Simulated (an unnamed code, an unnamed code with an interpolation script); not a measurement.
# LuBi2O4Cl (P4/mmm): what limits a Wannier interpolation of GW

How do the Wannier model and the GW settings move the interpolated bands of LuBi2O4Cl (P4/mmm)?

Main program and level: unnamed code; maximally localised Wannier functions, PBEsol, plane waves, PAW; PAW set soft_1.

This is a report of a sequence of runs, with most program output left out.

In doubt: one-shot GW on d or f shells is unsure (steps 6, 7, 8), so the values of those runs are not to be relied on.

## (1) The starting structure

The structure is tetragonal, space group P4/mmm (No. 123). Conventional cell: a = 3.823 Å, b = 3.823 Å, c = 8.856 Å, α = 90.00°, β = 90.00°, γ = 90.00°. Lu has 8 O at 2.34 Å nearest. Bi has 4 O at 2.23 Å nearest. Nearest to Cl lie 8 Bi at 3.33 Å. Nearest to O lie 2 Bi at 2.23 Å and 2 Lu at 2.34 Å. Farther neighbours and most contacts between anions are not listed.

The cell and positions come from the Crystallography Open Database and are kept as given unless a step says otherwise. Spin-orbit coupling is left out unless a step names it.

## (2) Wannier model on 8×8×4

input.yaml

```yaml
crystal:
  lattice:
    - [3.8232, 0.0, 0.0]
    - [0.0, 3.8232, 0.0]
    - [0.0, 0.0, 8.856]
  atoms:
    - { symbol: Lu, position: [0.0, 0.0, 0.0] }
    - { symbol: Bi, position: [0.5, 0.5, 0.7193] }
    - { symbol: Bi, position: [0.5, 0.5, 0.2807] }
    - { symbol: Cl, position: [0.0, 0.0, 0.5] }
    - { symbol: O, position: [0.5, 0.0, 0.848] }
    - { symbol: O, position: [0.0, 0.5, 0.848] }
    - { symbol: O, position: [0.5, 0.0, 0.152] }
    - { symbol: O, position: [0.0, 0.5, 0.152] }
kpoints:
  mp_grid: { grid: [4, 4, 2] }
hamiltonian:
  xc: pbesol
  pseudopotentials: { kind: paw, paw: { folder: soft_1 }, xc_functional: pbe }
scf:
  occupations: { method: fixed }
  n_extra_bands: 68
output:
  wannier:
    kmesh: [8, 8, 4]
    projections:
      - { species: Bi, l: p, shell: 6 }
      - { species: Cl, l: p, shell: 3 }
      - { species: Lu, l: f, shell: 4 }
      - { species: O, l: p, shell: 2 }
    minimise: true
    write_hr: true
    seedname: w
    conv_tol: 1.0e-06
    max_iter: 20000
    stability_check: false
    disentanglement:
      window: [4.69, 17.33]
      frozen_window: [4.69, 14.13]
      conv_tol: 1.0e-08
```

The run is started by

```console
$ dft run input.yaml --threads 2 --pin off --max-ram 92160MiB --backend cuda --events-out ev --progress --plain --runs-dir out --devices 1 --max-vram 13GiB
```

Run time: 14 s. Hardware: 1 × NVIDIA H100 80GB HBM3 (shared by 6 runs) with 2 threads of AMD EPYC 7R13 (Zen 3), shared host; peak memory 1.4 GiB.

The run ended with an error after its SCF cycle had converged; no result of it is taken.

## (3) Wannier model on 8×8×4

Localised functions give a small Hamiltonian that interpolates between mesh points at no cost.

Changes to input.yaml since step 2:

```diff
@@ -28,2 +28,4 @@
       - { species: Cl, l: p, shell: 3 }
+      - { species: Lu, l: s, shell: 6 }
+      - { species: Lu, l: d, shell: 5 }
       - { species: Lu, l: f, shell: 4 }
@@ -37,4 +39,4 @@
     disentanglement:
-      window: [4.69, 17.33]
-      frozen_window: [4.69, 14.13]
+      window: [4.69, 23.76]
+      frozen_window: [4.69, 15.13]
       conv_tol: 1.0e-08
```

Elapsed: 41 s, on 1 × NVIDIA H100 80GB HBM3 (shared by 6 runs) with 2 threads; peak memory 1.4 GiB.

Numbers from this step:

* gauge-invariant spread: 44.54 Å²
* diagonal spread: 0.07744 Å²
* off-diagonal spread: 2.946 Å²
* total spread: 47.56 Å²
* least projectability: 0.3814
* localisation steps: 1602
* disentanglement steps: 132
* r.m.s. interpolation error: 0.001111 eV
* r.m.s. error near the gap: 0.001828 eV

Near the gap the model misses directly solved bands by 1.8 meV r.m.s. and by 27 meV at most in the window tested. This tests the starting bands, not the corrections carried with them.

Frozen up to 5.13 eV; above it the model need not follow the bands. The electronic bands at the labelled points (eV, zero at the valence-band top):

```tsv
point	band 40	band 41	band 42	band 43	band 44	band 45	band 46	band 47
Γ	-0.80	-0.79	-0.79	-0.37	1.13	3.87	5.32	5.32
halfway	-1.17	-1.15	-1.09	-0.35	2.96	3.91	4.23	5.35
X	-1.45	-1.35	-0.58	-0.57	2.78	4.71	4.85	5.41
halfway	-1.57	-1.15	-1.12	-0.79	3.80	4.06	4.54	4.67
M	-1.03	-0.97	-0.82	0.00	3.68	3.68	3.71	4.80
halfway	-1.22	-0.84	-0.72	-0.67	3.04	4.09	4.72	4.92
Γ	-0.80	-0.79	-0.79	-0.37	1.13	3.87	5.32	5.32
halfway	-0.81	-0.79	-0.79	-0.58	1.39	3.58	5.36	5.36
Z	-0.81	-0.79	-0.79	-0.78	1.67	3.26	5.39	5.39
halfway	-1.16	-1.05	-1.02	-0.46	3.37	3.43	4.44	5.42
R	-1.49	-1.48	-1.11	-0.26	3.57	4.53	4.90	5.45
halfway	-1.61	-1.33	-1.15	-0.83	3.91	3.98	4.30	4.35
A	-1.03	-0.97	-0.82	0.00	3.44	3.44	4.95	4.95
halfway	-1.65	-0.85	-0.73	-0.65	3.62	4.02	4.23	4.47
Z	-0.81	-0.79	-0.79	-0.78	1.67	3.26	5.39	5.39
jump to X	-1.45	-1.35	-0.58	-0.57	2.78	4.71	4.85	5.41
halfway	-1.48	-1.47	-0.91	-0.34	3.11	4.79	5.00	5.03
R	-1.49	-1.48	-1.11	-0.26	3.57	4.53	4.90	5.45
jump to M	-1.03	-0.97	-0.82	0.00	3.68	3.68	3.71	4.80
halfway	-1.03	-0.97	-0.82	0.00	3.55	3.55	4.12	4.88
A	-1.03	-0.97	-0.82	0.00	3.44	3.44	4.95	4.95
```

The same for Kohn-Sham, solved directly:

```tsv
point	band 40	band 41	band 42	band 43	band 44	band 45	band 46	band 47
Γ	-0.80	-0.79	-0.79	-0.37	1.13	3.87	5.32	5.32
X	-1.45	-1.35	-0.58	-0.57	2.78	4.71	4.85	5.40
M	-1.03	-0.97	-0.82	0.00	3.68	3.68	3.71	4.80
Γ	-0.80	-0.79	-0.79	-0.37	1.13	3.87	5.32	5.32
Z	-0.81	-0.79	-0.79	-0.78	1.67	3.26	5.37	5.37
R	-1.49	-1.48	-1.11	-0.26	3.57	4.53	4.90	5.32
A	-1.03	-0.97	-0.82	0.00	3.44	3.44	4.95	4.95
Z	-0.81	-0.79	-0.79	-0.78	1.67	3.26	5.37	5.37
X	-1.45	-1.35	-0.58	-0.57	2.78	4.71	4.85	5.40
R	-1.49	-1.48	-1.11	-0.26	3.57	4.53	4.90	5.32
M	-1.03	-0.97	-0.82	0.00	3.68	3.68	3.71	4.80
A	-1.03	-0.97	-0.82	0.00	3.44	3.44	4.95	4.95
```

## (4) Wannier model on 4×4×2

Changes to input.yaml since step 3:

```diff
@@ -24,3 +24,3 @@
   wannier:
-    kmesh: [8, 8, 4]
+    kmesh: [4, 4, 2]
     projections:
```

Wall time 11 s (1 × NVIDIA H100 80GB HBM3 (shared by 6 runs) with 2 threads); peak memory 1 GiB.

This step gave:

```yaml
gauge_invariant_spread: 40.95 Å²
diagonal_spread: 0.08742 Å²
off_diagonal_spread: 2.866 Å²
total_spread: 43.90 Å²
least_projectability: 0.3798
localisation_steps: 231
disentanglement_steps: 46
r_m_s_interpolation_error: 0.009659 eV
r_m_s_error_near_the_gap: 0.01541 eV
```

Near the gap the model misses directly solved bands by 15.4 meV r.m.s. and by 144 meV at most in the window tested. This tests the starting bands, not the corrections carried with them.

Frozen up to 5.13 eV; above it the model need not follow the bands. Electronic bands along the path, in eV, zero at the valence-band top; v1 is the highest filled band, c1 the lowest empty one:

```tsv
point	v4	v3	v2	v1	c1	c2	c3	c4
Γ	-0.80	-0.79	-0.79	-0.37	1.13	3.87	5.32	5.32
halfway	-1.17	-1.15	-1.09	-0.35	2.96	3.91	4.23	5.39
X	-1.45	-1.35	-0.58	-0.57	2.78	4.71	4.85	5.44
halfway	-1.57	-1.15	-1.12	-0.79	3.80	4.06	4.54	4.67
M	-1.03	-0.97	-0.82	0.00	3.68	3.68	3.71	4.80
halfway	-1.22	-0.84	-0.72	-0.67	3.04	4.09	4.72	4.92
Γ	-0.80	-0.79	-0.79	-0.37	1.13	3.87	5.32	5.32
halfway	-0.81	-0.79	-0.79	-0.58	1.39	3.59	5.36	5.36
Z	-0.81	-0.79	-0.79	-0.78	1.67	3.26	5.41	5.41
halfway	-1.16	-1.05	-1.02	-0.46	3.37	3.43	4.44	5.46
R	-1.49	-1.48	-1.11	-0.26	3.57	4.53	4.90	5.45
halfway	-1.61	-1.33	-1.15	-0.83	3.91	3.98	4.30	4.35
A	-1.03	-0.97	-0.82	0.00	3.44	3.44	4.95	4.95
halfway	-1.65	-0.85	-0.73	-0.65	3.62	4.02	4.23	4.47
Z	-0.81	-0.79	-0.79	-0.78	1.67	3.26	5.41	5.41
jump to X	-1.45	-1.35	-0.58	-0.57	2.78	4.71	4.85	5.44
halfway	-1.48	-1.47	-0.90	-0.35	3.10	4.80	5.04	5.06
R	-1.49	-1.48	-1.11	-0.26	3.57	4.53	4.90	5.45
jump to M	-1.03	-0.97	-0.82	0.00	3.68	3.68	3.71	4.80
halfway	-1.03	-0.97	-0.82	0.00	3.55	3.55	4.13	4.88
A	-1.03	-0.97	-0.82	0.00	3.44	3.44	4.95	4.95
```

The same for Kohn-Sham, solved directly:

```tsv
point	v4	v3	v2	v1	c1	c2	c3	c4
Γ	-0.80	-0.79	-0.79	-0.37	1.13	3.87	5.32	5.32
X	-1.45	-1.35	-0.58	-0.57	2.78	4.71	4.85	5.40
M	-1.03	-0.97	-0.82	0.00	3.68	3.68	3.71	4.80
Γ	-0.80	-0.79	-0.79	-0.37	1.13	3.87	5.32	5.32
Z	-0.81	-0.79	-0.79	-0.78	1.67	3.26	5.37	5.37
R	-1.49	-1.48	-1.11	-0.26	3.57	4.53	4.90	5.32
A	-1.03	-0.97	-0.82	0.00	3.44	3.44	4.95	4.95
Z	-0.81	-0.79	-0.79	-0.78	1.67	3.26	5.37	5.37
X	-1.45	-1.35	-0.58	-0.57	2.78	4.71	4.85	5.40
R	-1.49	-1.48	-1.11	-0.26	3.57	4.53	4.90	5.32
M	-1.03	-0.97	-0.82	0.00	3.68	3.68	3.71	4.80
A	-1.03	-0.97	-0.82	0.00	3.44	3.44	4.95	4.95
```

## (5) A faulty Wannier input

Changes to input.yaml since step 4:

```diff
@@ -25,9 +25,3 @@
     kmesh: [4, 4, 2]
-    projections:
-      - { species: Bi, l: p, shell: 6 }
-      - { species: Cl, l: p, shell: 3 }
-      - { species: Lu, l: s, shell: 6 }
-      - { species: Lu, l: d, shell: 5 }
-      - { species: Lu, l: f, shell: 4 }
-      - { species: O, l: p, shell: 2 }
+    projections: [{ species: O, l: p, shell: 2 }]
     minimise: true
```

The job ended after 22 s (1 × NVIDIA H100 80GB HBM3 (shared by 6 runs) with 2 threads; peak memory 1 GiB).

The run ended with an error after its SCF cycle had converged; no result of it is taken.

The fault put into this input: trial orbitals that do not span the target bands.

## (6) G0W0: 4×4×2 mesh, 539 empty bands, screening to 150 eV, PAW set soft_1 files

Now the one-shot GW correction: screening in the RPA, then the self-energy of the levels asked for.

This step: G0W0 on PBEsol, plane waves, PAW; PAW set soft_1.

input.yaml, the sections that differ from step 5:

```yaml
scf:
  occupations: { method: fixed }
gw:
  n_empty_bands: 539
  ecut_chi: 150.0
  qp_bands: [v22, c6]
  screening: { model: contour_deformation }
# crystal, kpoints, hamiltonian: as in step 5
# output: removed
```

Run time: 88 s. Hardware: 1 × NVIDIA H100 80GB HBM3 (shared by 6 runs) with 2 threads; peak memory 1.7 GiB.

The G0W0 gap on the mesh is 2.407 eV.

## (7) G0W0: 4×4×2 mesh, 250 empty bands, screening to 90 eV, PAW set soft_1 files

Changes to input.yaml since step 6:

```diff
@@ -22,4 +22,4 @@
 gw:
-  n_empty_bands: 539
-  ecut_chi: 150.0
+  n_empty_bands: 250
+  ecut_chi: 90
   qp_bands: [v22, c6]
```

Elapsed: 27 s, on 1 × NVIDIA H100 80GB HBM3 (shared by 6 runs) with 2 threads; peak memory 1.4 GiB.

The G0W0 gap on the mesh is 2.280 eV.

## (8) G0W0: 4×4×2 mesh, 539 empty bands, screening to 150 eV, plasmon pole, PAW set soft_1 files

Changes to input.yaml since step 7:

```diff
@@ -22,5 +22,5 @@
 gw:
-  n_empty_bands: 250
-  ecut_chi: 90
+  n_empty_bands: 539
+  ecut_chi: 150.0
   qp_bands: [v22, c6]
-  screening: { model: contour_deformation }
+  screening: { model: godby_needs }
```

Elapsed: 2.2 min, on 1 × NVIDIA H100 80GB HBM3 (shared by 6 runs) with 2 threads; peak memory 2.7 GiB.

The G0W0 gap on the mesh is 2.384 eV.

## (9) Interpolated results

Times are wall times on 1 × NVIDIA H100 80GB HBM3 (shared by 6 runs) with 2 threads of AMD EPYC 7R13 (Zen 3), shared host, good to a factor of about two.

```tsv
GW mesh	empty bands	cutoff (eV)	frequency	gap on mesh (eV)	gap over zone (eV)	direct gap (eV)	valence width (eV)	GW time
4×4×2	539	150	contour deformation	2.407	2.407	2.549	5.024	88 s
4×4×2	250	90	contour deformation	2.280	2.280	2.497	5.167	27 s
4×4×2	539	150	plasmon pole	2.384	2.384	2.521	5.350	2.2 min
```

## (10) What came out

| Property | Result |
| --- | --- |
| 4×4×2 mesh, 539 empty bands, screening to 150 eV, PAW set soft_1 files | 2.41 eV |
| 4×4×2 mesh, 250 empty bands, screening to 90 eV, PAW set soft_1 files | 2.28 eV |
| 4×4×2 mesh, 539 empty bands, screening to 150 eV, plasmon pole, PAW set soft_1 files | 2.38 eV |

What this shows: The largest change, −0.13 eV in the gap over the zone, comes with 4×4×2 mesh, 250 empty bands, screening to 90 eV, PAW set soft_1 files. The first run is a reference, not a converged one, and where a row moves several settings no single cause can be named. With 4×4×2 mesh, 250 empty bands, screening to 90 eV, PAW set soft_1 files the gap over the zone moves by −0.13 eV and that on the mesh by −0.13 eV. With 4×4×2 mesh, 539 empty bands, screening to 150 eV, plasmon pole, PAW set soft_1 files the gap over the zone moves by −0.02 eV and that on the mesh by −0.02 eV. Gaps over the zone and on the mesh differ where an edge lies off the mesh, or where a GW run starts from another density: the starting gap over the zone is 1.129 eV, on the GW meshes it is 1.129 eV. The 4×4×2 mesh is coarse for this cell (its supercell is 15 Å along the shortest edge). The RPA ε∞ on it, from the PBEsol start, is 5.52 and 5.98; such meshes misread the long-range screening, most where the gap is narrow. Where an edge is built on 6p states of lead, bismuth or thallium, scalar-relativistic gaps usually stand too wide, by a few tenths to over one eV. The many-body steps are scalar-relativistic: spin-orbit coupling is not in them.

[Paths, hosts, dates, memory and timing lines, banners, echoed tables and standing remarks are left out of the program output.]

[Logs are printed without paths, hosts, clocks, repeated set-up lines and the standing remarks that a program may print on its own settings, such as how far it seeks lower states.]

[Runs of the session that timed out or met a known fault of the program may be left out.]

[Hosts, paths, dates, database ids (printed as entryN), source tags and the programs' standing remarks are cut or masked in the printed files.]
